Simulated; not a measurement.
# Bands by layer and vacuum level of the (110) face of CSO (12-atom slab), part 2 of 4

Aim: the bands that angle-resolved photoemission would see on the (110) face of CSO (12-atom slab), and the vacuum level.

DFT, LDA, plane-wave PAW, default files, scalar-relativistic.

So far, gap on the k-mesh (eV): step 2 (the crystal that the slab is cut from) 4.78.

## 3. Relaxing the atoms

System of this step: CSO. The cell holds 12 atoms: 4 C, 4 O and 4 S. Its edges and angles: a = 7.872 Å, b = 11.411 Å, c = 23.882 Å, α = 90.0°, β = 90.0°, γ = 165.1°. It derives from CSO. How the cell was made: stoichiometric; both faces alike. Regions: L1, 3 atoms (1 O, 1 S and 1 C); L2, 3 atoms (1 O, 1 C and 1 S); L3, 3 atoms (1 C, 1 O and 1 S); rest, 3 atoms (1 O, 1 S and 1 C). Vacuum lies along c.

The cut or typed positions aren't at rest, and spectra shift with geometry, so the relaxation comes first. 6 atoms are held to stand for the bulk.

input.yaml

```yaml
crystal:
  lattice:
    - [7.8716731314, 0.0, 0.0]
    - [-11.0272502627, 2.9332773569, 0.0]
    - [0.0, 0.0, 23.8819670768]
  atoms:
    - { symbol: C, position: [0.393109, 0.595406, 0.706891816] }
    - { symbol: O, position: [0.974479, 0.982986, 0.706891816] }
    - { symbol: S, position: [0.623012, 0.082008, 0.706891816] }
    - { symbol: O, position: [0.974479, 0.482986, 0.568963939] }
    - { symbol: S, position: [0.623012, 0.582008, 0.568963939] }
    - { symbol: C, position: [0.393109, 0.095406, 0.568963939] }
    - { symbol: C, position: [0.393109, 0.595406, 0.431036061] }
    - { symbol: S, position: [0.623012, 0.082008, 0.431036061] }
    - { symbol: O, position: [0.974479, 0.982986, 0.431036061] }
    - { symbol: O, position: [0.974479, 0.482986, 0.293108184] }
    - { symbol: S, position: [0.623012, 0.582008, 0.293108184] }
    - { symbol: C, position: [0.393109, 0.095406, 0.293108184] }
kpoints:
  mp_grid: { grid: [10, 8, 1] }
scf:
  occupations: { method: fermi_dirac, width: 0.02 }
  n_extra_bands: 11
hamiltonian:
  xc: lda
  pseudopotentials: { kind: paw }
output:
  forces: true
  write_potential: true
  volumetric_format: []
relax:
  f_tol: 0.03
  max_steps: 45
  constraints: [{ sites: [3, 4, 5, 6, 7, 8] }]
```

Run with:

```bash
$ dft run input.yaml --threads 4 --pin off --max-ram 8192MiB --backend cpu --events-out ev --progress --plain --runs-dir out
```

Numbers of over 12 decimals in the logs are rounded to 6 here.

What it wrote:

```text
basis.fft_grid_basis auto: the FFT boxes are laid along the combinations [[1, 1, 0], [-2, -1, 0], [0, 0, 1]] of the cell's own vectors, 4.308, 5.554 and 23.882 Å long. The dense box has 30×40×160 points. Along the cell's own vectors, as sized, it would have 54×80×160, 3.60 times as many. basis.fft_grid_basis: typed keeps the cell's own vectors: state it where this run's energies or levels are differenced outside the  [...]
[...]
Crystal: 12 atoms, lattice volume = 551.430 Å³
Basis set: ecut = 420 eV, 10757 PW (Γ), FFT grids on a1+a2, −2a1−a2, a3
Bands: 43, of which v1, the nominal top of the filled ones, is band 32 counted from 1 (31 counted from 0)
Symmetry: 2 space group operations
[...]
k-points: 42 of 80 (time reversal used)
[...]
SCF iter   1: F=—  HF=-6664.651569 eV  |F-HF|=—  |Δ(HF+E_count)|=         —  Δρ=4.63e-3  dr2=1.51e-1  ethr=1.77e-3  ⟨swp⟩=11.3  Hψ=9641  notcnv=0
[...]
SCF iter   6: F=-6664.622234 eV  HF=-6664.622228 eV  |F-HF|=5.80e-6  |Δ(HF+E_count)|=   3.11e-5  Δρ=4.66e-5  dr2=7.70e-6  ethr=3.52e-8  ⟨swp⟩=10.5  Hψ=15557  notcnv=0
SCF 1 converged in 6 iterations: F = -6664.622234 eV  dr2 = 7.70e-6
[...]
relax step   1: F+E_penalty+E_count = -6664.62223398 eV  Δ(F+E_penalty+E_count) = +0.000e0 eV  max|allowed force component| = 1.381e0 eV/Å  Δτ_max = 0.0000 Å  (6 SCF iters, dr2 threshold 2.25e-5 eV, accepted)
[...]
iter 1 solved again at ethr=3.46e-4 eV; its pass at ethr=3.10e-3 eV (dr2=2.21e-1 eV) is discarded
[...]
SCF iter   6: F=-6664.683561 eV  HF=-6664.683572 eV  |F-HF|=1.09e-5  |Δ(HF+E_count)|=   1.57e-5  Δρ=6.03e-5  dr2=2.22e-5  ethr=1.56e-7  ⟨swp⟩=9.7  Hψ=14707  notcnv=0
SCF 2 converged in 6 iterations: F = -6664.683561 eV  dr2 = 2.22e-5
[...]
relax step   2: F+E_penalty+E_count = -6664.68356107 eV  Δ(F+E_penalty+E_count) = -6.133e-2 eV  max|allowed force component| = 3.378e-1 eV/Å  Δτ_max = 0.1923 Å  (6 SCF iters, dr2 threshold 1.00e-4 eV, accepted)
[...]
SCF iter   7: F=-6664.730552 eV  HF=-6664.730551 eV  |F-HF|=1.08e-6  |Δ(HF+E_count)|=   1.71e-6  Δρ=2.05e-5  dr2=2.35e-6  ethr=1.11e-8  ⟨swp⟩=11.0  Hψ=15243  notcnv=0
SCF 3 converged in 7 iterations: F = -6664.730552 eV  dr2 = 2.35e-6
  Residual-converged pass: ⟨swp⟩=1.0  Hψ=1976  notcnv=0  max |occ|·‖R‖ = 7.0e-9 eV (tolerance 1.0e-8 eV)  dr2=2.35e-6  dr2_onsite=3.14e-8  max |Δocc| = 0.0e0
[...]
relax step   3: F+E_penalty+E_count = -6664.73055176 eV  Δ(F+E_penalty+E_count) = -4.699e-2 eV  max|allowed force component| = 2.083e-1 eV/Å  Δτ_max = 0.1991 Å  (7 SCF iters, dr2 threshold 7.13e-6 eV, accepted)
[...]
relax step   4: F+E_penalty+E_count = -6664.76590418 eV  Δ(F+E_penalty+E_count) = -3.535e-2 eV  max|allowed force component| = 1.534e-1 eV/Å  Δτ_max = 0.1960 Å  (7 SCF iters, dr2 threshold 2.71e-6 eV, accepted)
[...]
relax step   5: F+E_penalty+E_count = -6664.77903228 eV  Δ(F+E_penalty+E_count) = -1.313e-2 eV  max|allowed force component| = 2.069e-1 eV/Å  Δτ_max = 0.1924 Å  (7 SCF iters, dr2 threshold 8.95e-6 eV, accepted)
[...]
relax step   6: F+E_penalty+E_count = -6664.78135309 eV  Δ(F+E_penalty+E_count) = -2.321e-3 eV  max|allowed force component| = 4.067e-2 eV/Å  Δτ_max = 0.0527 Å  (5 SCF iters, dr2 threshold 2.32e-5 eV, accepted)
[...]
relax step   7: F+E_penalty+E_count = -6664.78215346 eV  Δ(F+E_penalty+E_count) = -8.004e-4 eV  max|allowed force component| = 3.552e-2 eV/Å  Δτ_max = 0.0613 Å  (9 SCF iters, accepted)
[...]
relax step   8: F+E_penalty+E_count = -6664.78194981 eV  Δ(F+E_penalty+E_count) = +2.036e-4 eV  max|allowed force component| = 3.026e-2 eV/Å  Δτ_max = 0.0621 Å  (9 SCF iters, rejected (line search))
SCF iter   1: F=—  HF=-6664.786141 eV  |F-HF|=—  |Δ(HF+E_count)|=         —  Δρ=1.82e-3  dr2=9.25e-3  ethr=1.50e-4  ⟨swp⟩=3.0  Hψ=5122  notcnv=0  defer=122
[...]
SCF iter   7: F=-6664.782367 eV  HF=-6664.782367 eV  |F-HF|=1.15e-8  |Δ(HF+E_count)|=   1.13e-8  Δρ=2.65e-6  dr2=3.52e-8  ethr=1.56e-10  ⟨swp⟩=9.0  Hψ=11363  notcnv=0
SCF 9 converged in 7 iterations: F = -6664.782367 eV  dr2 = 3.52e-8
relax step   9: F+E_penalty+E_count = -6664.78236691 eV  Δ(F+E_penalty+E_count) = -2.135e-4 eV  max|allowed force component| = 1.189e-2 eV/Å  Δτ_max = 0.0303 Å  (7 SCF iters, accepted)
NSCF: frozen V_eff on 42 k-points
the band table was solved once a step of the walk had ended and its energy, with any forces and stress, was formed, with the checks that follow a solve (10264 applications of the Hamiltonian). They found nothing against the state; the energy, forces and stress were not computed again (output.eigenvalues in the input reference)
WARN: The output density's exchange-correlation potential varies sharply where the density is thin. Do not read a vacuum level from v_tot or v_xc, or from such a field of the output density. On a cell that repeats whose density bears no net charge and no dipole along the vacuum's axis use v_es (v_loc + v_h of the components); under efield.dipole_correction with no amplitude use v_es + v_field, which holds any externa [...]
SCF converged after 7 iterations
Free energy (F): -6664.782367 eV
[...]
Internal energy: -6664.782367 eV  (E = F + TS)
E sigma→0 (E₀):  -6664.782367 eV
Fermi energy:    -1.985954 eV
[...]
--- Forces (eV/Å), atoms counted from 1 ---
  atom   1  C     -0.00023921     0.00258818    -0.01188572
  atom   2  O     -0.00217290    -0.01076035     0.00705395
  atom   3  S      0.00188461     0.00772862     0.00409235
  atom   4  O     -0.37542068    -1.33202163    -0.01210793
  atom   5  S      0.07693280     0.15598186    -0.05229085
  atom   6  C      0.29898443     1.17641474    -0.06210049
  atom   7  C      0.29898443     1.17641474     0.06210049
  atom   8  S      0.07693280     0.15598186     0.05229085
  atom   9  O     -0.37542068    -1.33202163     0.01210793
  atom  10  O     -0.00217290    -0.01076035    -0.00705395
  atom  11  S      0.00188461     0.00772862    -0.00409235
  atom  12  C     -0.00023921     0.00258818     0.01188572
  max |Σ_I F_I| component: 1.37e-4 eV/Å
--- Band table (eV; the first three rows and the last of 42) ---
  k-point 0: bands = [... 28 lower, -4.5998, -4.5871, -4.5378, -4.5248, 0.3927, 0.4105, 0.4533, 0.4723, ... 7 higher]
  k-point 1: bands = [... 28 lower, -4.5237, -4.4975, -4.4779, -4.4540, 0.4099, 0.4482, 0.5379, 0.5464, ... 7 higher]
  k-point 2: bands = [... 28 lower, -4.5401, -4.5017, -4.4578, -4.4120, 0.5287, 0.5578, 0.7157, 0.7737, ... 7 higher]
  k-point 41: bands = [... 28 lower, -4.4358, -4.4358, -4.3400, -4.3400, 0.4346, 0.4346, 0.5349, 0.5349, ... 7 higher]
--- Relaxed structure (9 steps of the walk, 8 accepted, 0 SCFs on fresh bases) ---
  F+E_penalty+E_count = -6664.78236691 eV   max|allowed force component| = 1.189e-2 eV/Å
  atoms:
    - { symbol: C, position: [0.355233, 0.576343, 0.678166] }
    - { symbol: O, position: [0.925693, 0.967523, 0.677867] }
    - { symbol: S, position: [0.590337, 0.052102, 0.678385] }
    - { symbol: O, position: [0.974479, 0.482986, 0.568963939] }
    - { symbol: S, position: [0.623012, 0.582008, 0.568963939] }
    - { symbol: C, position: [0.393109, 0.095406, 0.568963939] }
    - { symbol: C, position: [0.393109, 0.595406, 0.431036] }
    - { symbol: S, position: [0.623012, 0.082008, 0.431036] }
    - { symbol: O, position: [0.974479, 0.982986, 0.431036] }
    - { symbol: O, position: [0.925693, 0.467523, 0.322133] }
    - { symbol: S, position: [0.590337, 0.552102, 0.321615] }
    - { symbol: C, position: [0.355233, 0.076343, 0.321834] }
```

Elapsed: 2.1 min, on 4 threads of Intel Xeon at 2.60GHz (Ice Lake), shared host; peak memory 1.3 GiB.

Relaxation path:

```
step  energy less that of the first step (eV)  largest force component (eV/Å)
   1                                   0.0000                          1.3812
   2                                  -0.0613                          0.3378
   3                                  -0.1083                          0.2083
   4                                  -0.1437                          0.1534
   5                                  -0.1568                          0.2069
   6                                  -0.1591                          0.0407
   7                                  -0.1599                          0.0355
   8                                  -0.1597                          0.0303
   9                                  -0.1601                          0.0119
```

Relaxation step 8 was tried and not accepted.

Forces are held to the 2 operations that the run works with; a distortion that breaks them can't arise in this run.

The atoms that moved most (Å):

```
atom      dx      dy      dz  length
 O10  -0.214  -0.045   0.693   0.727
  O2  -0.214  -0.045  -0.693   0.727
 C12  -0.088  -0.056   0.686   0.694
  C1  -0.088  -0.056  -0.686   0.694
  S3   0.073  -0.088  -0.681   0.690
 S11   0.073  -0.088   0.681   0.690
```

Final coordinates:

```cif
data_structure
_symmetry_space_group_name_H-M 'P 1'
_symmetry_Int_Tables_number 1
_cell_length_a 7.8717
_cell_length_b 11.4107
_cell_length_c 23.8820
_cell_angle_alpha 90.000
_cell_angle_beta 90.000
_cell_angle_gamma 165.104
_cell_volume 551.43
loop_
_atom_site_label
_atom_site_type_symbol
_atom_site_fract_x
_atom_site_fract_y
_atom_site_fract_z
_atom_site_occupancy
C1 C 0.35523 0.57634 0.67817 1
O2 O 0.92569 0.96752 0.67787 1
S3 S 0.59034 0.05210 0.67839 1
O4 O 0.97448 0.48299 0.56896 1
S5 S 0.62301 0.58201 0.56896 1
C6 C 0.39311 0.09541 0.56896 1
C7 C 0.39311 0.59541 0.43104 1
S8 S 0.62301 0.08201 0.43104 1
O9 O 0.97448 0.98299 0.43104 1
O10 O 0.92569 0.46752 0.32213 1
S11 S 0.59034 0.55210 0.32161 1
C12 C 0.35523 0.07634 0.32183 1
```

This step gave:

```yaml
free_energy: -6664.7824 eV
fermi_energy: -1.986 eV
symmetry_operations: 2
gap_on_the_k_mesh: 4.709 eV
ionisation_potential_upper_face: 7.370 eV
upper_vacuum_level_less_the_lowest_empty_level_kohn_sham_affinity: 2.661 eV
ionisation_potential_lower_face: 7.370 eV
```

Moves this large partly reflect the lattice, which isn't this functional's own: the parent crystal stands at -2.3 GPa.

## 4. Bands by layer

The main run: bands along the zone's path, each state's share in the top and middle regions, the DOS and the planar potential.

input.yaml

```yaml
crystal:
  lattice:
    - [7.8716731314, 0.0, 0.0]
    - [-11.0272502627, 2.9332773569, 0.0]
    - [0.0, 0.0, 23.8819670768]
  atoms:
    - { symbol: C, position: [0.355232816, 0.5763429428, 0.6781662995] }
    - { symbol: O, position: [0.925692637, 0.9675228857, 0.6778670574] }
    - { symbol: S, position: [0.5903368876, 0.052102054, 0.6783852721] }
    - { symbol: O, position: [0.974479, 0.482986, 0.568963939] }
    - { symbol: S, position: [0.623012, 0.582008, 0.568963939] }
    - { symbol: C, position: [0.393109, 0.095406, 0.568963939] }
    - { symbol: C, position: [0.393109, 0.595406, 0.431036061] }
    - { symbol: S, position: [0.623012, 0.082008, 0.431036061] }
    - { symbol: O, position: [0.974479, 0.982986, 0.431036061] }
    - { symbol: O, position: [0.925692637, 0.4675228857, 0.3221329426] }
    - { symbol: S, position: [0.5903368876, 0.552102054, 0.3216147279] }
    - { symbol: C, position: [0.355232816, 0.0763429428, 0.3218337005] }
kpoints:
  mp_grid: { grid: [12, 10, 1] }
scf:
  occupations: { method: fermi_dirac, width: 0.02 }
  n_extra_bands: 16
hamiltonian:
  xc: lda
  pseudopotentials: { kind: paw }
output:
  forces: true
  write_potential: true
  volumetric_format: []
  efg: { contact_densities: true }
  dos:
    projected: true
    de: 0.05
    e_range: [-30, 12]
    method: { smearing: { sigma: 0.12, scheme: gaussian } }
  eigenstates:
    kpoints:
      - [0.5, 0.0, 0.0]
      - [0.45, 0.0, 0.0]
      - [0.4, 0.0, 0.0]
      - [0.35, 0.0, 0.0]
      - [0.3, 0.0, 0.0]
      - [0.25, 0.0, 0.0]
      # [... 28 more points ...]
      - [0.25, -0.25, 0.0]
      - [0.375, -0.375, 0.0]
    e_range: [-8.0, 6.0]
    unfold:
      supercell_matrix: [[1, 0, 0], [0, 1, 0], [0, 0, 1]]
      layers:
        axis: 3
        edges: [0.154125, 0.376584, 0.44503, 0.55497, 0.623415, 0.845875]
```

What it wrote:

```text
[...]
Crystal: 12 atoms, lattice volume = 551.430 Å³
Basis set: ecut = 420 eV, 10757 PW (Γ), FFT grids on a1+a2, −2a1−a2, a3
Bands: 48, of which v1, the nominal top of the filled ones, is band 32 counted from 1 (31 counted from 0)
Symmetry: 2 space group operations
[...]
k-points: 62 of 120 (time reversal used)
[...]
SCF iter   1: F=—  HF=-6664.820027 eV  |F-HF|=—  |Δ(HF+E_count)|=         —  Δρ=5.33e-3  dr2=1.90e-1  ethr=1.77e-3  ⟨swp⟩=8.9  Hψ=15412  notcnv=0  defer=6
[...]
SCF iter   9: F=-6664.782556 eV  HF=-6664.782556 eV  |F-HF|=2.08e-9  |Δ(HF+E_count)|=   2.14e-8  Δρ=1.35e-6  dr2=7.36e-9  ethr=1.56e-10  ⟨swp⟩=18.3  Hψ=23032  notcnv=0
SCF 1 converged in 9 iterations: F = -6664.782556 eV  dr2 = 7.36e-9
[...]
SCF converged after 9 iterations
Free energy (F): -6664.782556 eV
[...]
Internal energy: -6664.782556 eV  (E = F + TS)
E sigma→0 (E₀):  -6664.782556 eV
Fermi energy:    -1.988537 eV
[...]
--- Forces (eV/Å), atoms counted from 1 ---
  atom   1  C     -0.00025893     0.00257401    -0.01188894
  atom   2  O     -0.00216376    -0.01074690     0.00705409
  atom   3  S      0.00189322     0.00773479     0.00408945
  atom   4  O     -0.37543850    -1.33201844    -0.01211411
  atom   5  S      0.07693551     0.15599335    -0.05228744
  atom   6  C      0.29901290     1.17643218    -0.06209555
  atom   7  C      0.29901290     1.17643218     0.06209555
  atom   8  S      0.07693551     0.15599335     0.05228744
  atom   9  O     -0.37543850    -1.33201844     0.01211411
  atom  10  O     -0.00216376    -0.01074690    -0.00705409
  atom  11  S      0.00189322     0.00773479    -0.00408945
  atom  12  C     -0.00025893     0.00257401     0.01188894
  max |Σ_I F_I| component: 6.20e-5 eV/Å
[...]
atom   1  C  V_zz =    -3.400075   η = 0.0086   by run symmetry: allowed
            electrostatic potential = -401.878405 V   contact ρ = 853.108110 e/Å³
  atom   2  O  V_zz =    +2.767129   η = 0.0713   by run symmetry: allowed
            electrostatic potential = -609.976600 V   contact ρ = 2127.179301 e/Å³
  atom   3  S  V_zz =   +15.693328   η = 0.0287   by run symmetry: allowed
            electrostatic potential = -1622.829547 V   contact ρ = 19606.704066 e/Å³
  atom   4  O  V_zz =    +3.554998   η = 0.0534   by run symmetry: allowed
            electrostatic potential = -609.960929 V   contact ρ = 2127.337583 e/Å³
  atom   5  S  V_zz =   +15.381297   η = 0.0169   by run symmetry: allowed
            electrostatic potential = -1622.746419 V   contact ρ = 19607.038622 e/Å³
  atom   6  C  V_zz =    -3.321473   η = 0.0095   by run symmetry: allowed
            electrostatic potential = -401.768278 V   contact ρ = 853.039201 e/Å³
  atom   7  C  V_zz =    -3.321473   η = 0.0095   by run symmetry: allowed
            electrostatic potential = -401.768278 V   contact ρ = 853.039201 e/Å³
  atom   8  S  V_zz =   +15.381297   η = 0.0169   by run symmetry: allowed
            electrostatic potential = -1622.746419 V   contact ρ = 19607.038622 e/Å³
  atom   9  O  V_zz =    +3.554998   η = 0.0534   by run symmetry: allowed
            electrostatic potential = -609.960929 V   contact ρ = 2127.337583 e/Å³
  atom  10  O  V_zz =    +2.767129   η = 0.0713   by run symmetry: allowed
            electrostatic potential = -609.976600 V   contact ρ = 2127.179301 e/Å³
  atom  11  S  V_zz =   +15.693328   η = 0.0287   by run symmetry: allowed
            electrostatic potential = -1622.829547 V   contact ρ = 19606.704066 e/Å³
  atom  12  C  V_zz =    -3.400075   η = 0.0086   by run symmetry: allowed
            electrostatic potential = -401.878405 V   contact ρ = 853.108110 e/Å³
--- Band table (eV; the first three rows and the last of 62) ---
  k-point 0: bands = [... 28 lower, -4.5998, -4.5871, -4.5378, -4.5248, 0.3927, 0.4105, 0.4533, 0.4723, ... 12 higher]
  k-point 1: bands = [... 28 lower, -4.5350, -4.5166, -4.4844, -4.4622, 0.3917, 0.4253, 0.4997, 0.5136, ... 12 higher]
  k-point 2: bands = [... 28 lower, -4.5293, -4.4822, -4.4614, -4.4340, 0.4928, 0.5304, 0.6620, 0.6888, ... 12 higher]
  k-point 61: bands = [... 28 lower, -4.4358, -4.4358, -4.3400, -4.3400, 0.4346, 0.4346, 0.5350, 0.5350, ... 12 higher]
```

It took 46 s on 4 threads; peak memory 1.8 GiB; 3 min of CPU time.

Numbers from this step:

| Property | Result |
| --- | --- |
| free energy | -6664.7826 eV |
| Fermi energy | -1.989 eV |
| gap on the k-mesh | 4.699 eV |
| ionisation potential, upper face | 7.369 eV |
| upper vacuum level less the lowest empty level (Kohn–Sham affinity) | 2.67 eV |
| ionisation potential, lower face | 7.369 eV |

A(k,E), total over k along the path and E. Zero: valence-band maximum.

Values in eV⁻¹, 12 rows by 16 columns, each cell a mean:
```
1.3 2.6 1.3 2.1 2.5 1.8 1.9 1.6 2.9 2.1 1.4 2.4 1.3 2.3 2.5 1.6
4.8 3.7 3.9 4.0 3.8 4.3 4.0 3.7 3.2 4.3 4.6 3.7 4.1 4.0 3.7 3.8
2.0 3.3 3.0 3.2 4.2 2.6 2.9 3.1 4.0 2.6 2.1 3.3 2.7 3.6 4.2 3.2
0.2 0.3 0.3 0.3 0.4 0.3 0.3 0.3 0.4 0.3 0.3 0.3 0.3 0.3 0.4 0.3
0.2 0.2 0.2 0.2 0.2 0.2 0.2 0.2 0.2 0.2 0.2 0.2 0.2 0.2 0.2 0.2
0.3 0.3 0.3 0.3 0.3 0.3 0.3 0.3 0.3 0.3 0.3 0.3 0.3 0.3 0.3 0.3
2.2 2.7 2.9 2.7 2.6 2.6 2.8 2.9 2.7 2.3 2.4 2.9 2.7 2.6 2.7 2.9
4.6 4.2 4.0 4.2 4.2 4.3 4.0 3.9 4.1 4.5 4.5 4.0 4.1 4.2 4.2 4.0
0.4 0.4 0.4 0.4 0.4 0.4 0.4 0.4 0.4 0.4 0.4 0.4 0.4 0.4 0.4 0.4
0.4 0.4 0.4 0.4 0.5 0.4 0.4 0.4 0.4 0.4 0.4 0.4 0.4 0.4 0.5 0.4
3.3 4.4 3.9 4.3 5.2 3.7 4.0 4.3 4.8 3.8 3.4 4.4 3.7 4.7 5.1 4.3
6.8 5.6 6.1 5.8 4.9 6.4 6.0 5.7 5.3 6.3 6.6 5.7 6.4 5.4 5.0 5.7
```
Columns: k along the path (Å⁻¹) from 0 to 5.81 (not evenly spaced); rows upwards: E (eV) from -5.35 to 7.07.

[end of part 2 of 4]

[Logs are printed without paths, hosts, clocks, repeated set-up lines and the standing remarks that a program may print on its own settings, such as how far it seeks lower states.]

[Hosts, paths, dates, database ids (printed as entryN), source tags and the programs' standing remarks are cut or masked in the printed files.]

[Maps of the electrostatic potential energy from the program leave out the sawtooth potential of an applied field or a dipole correction, so their vacuum need not be flat; work functions include it.]
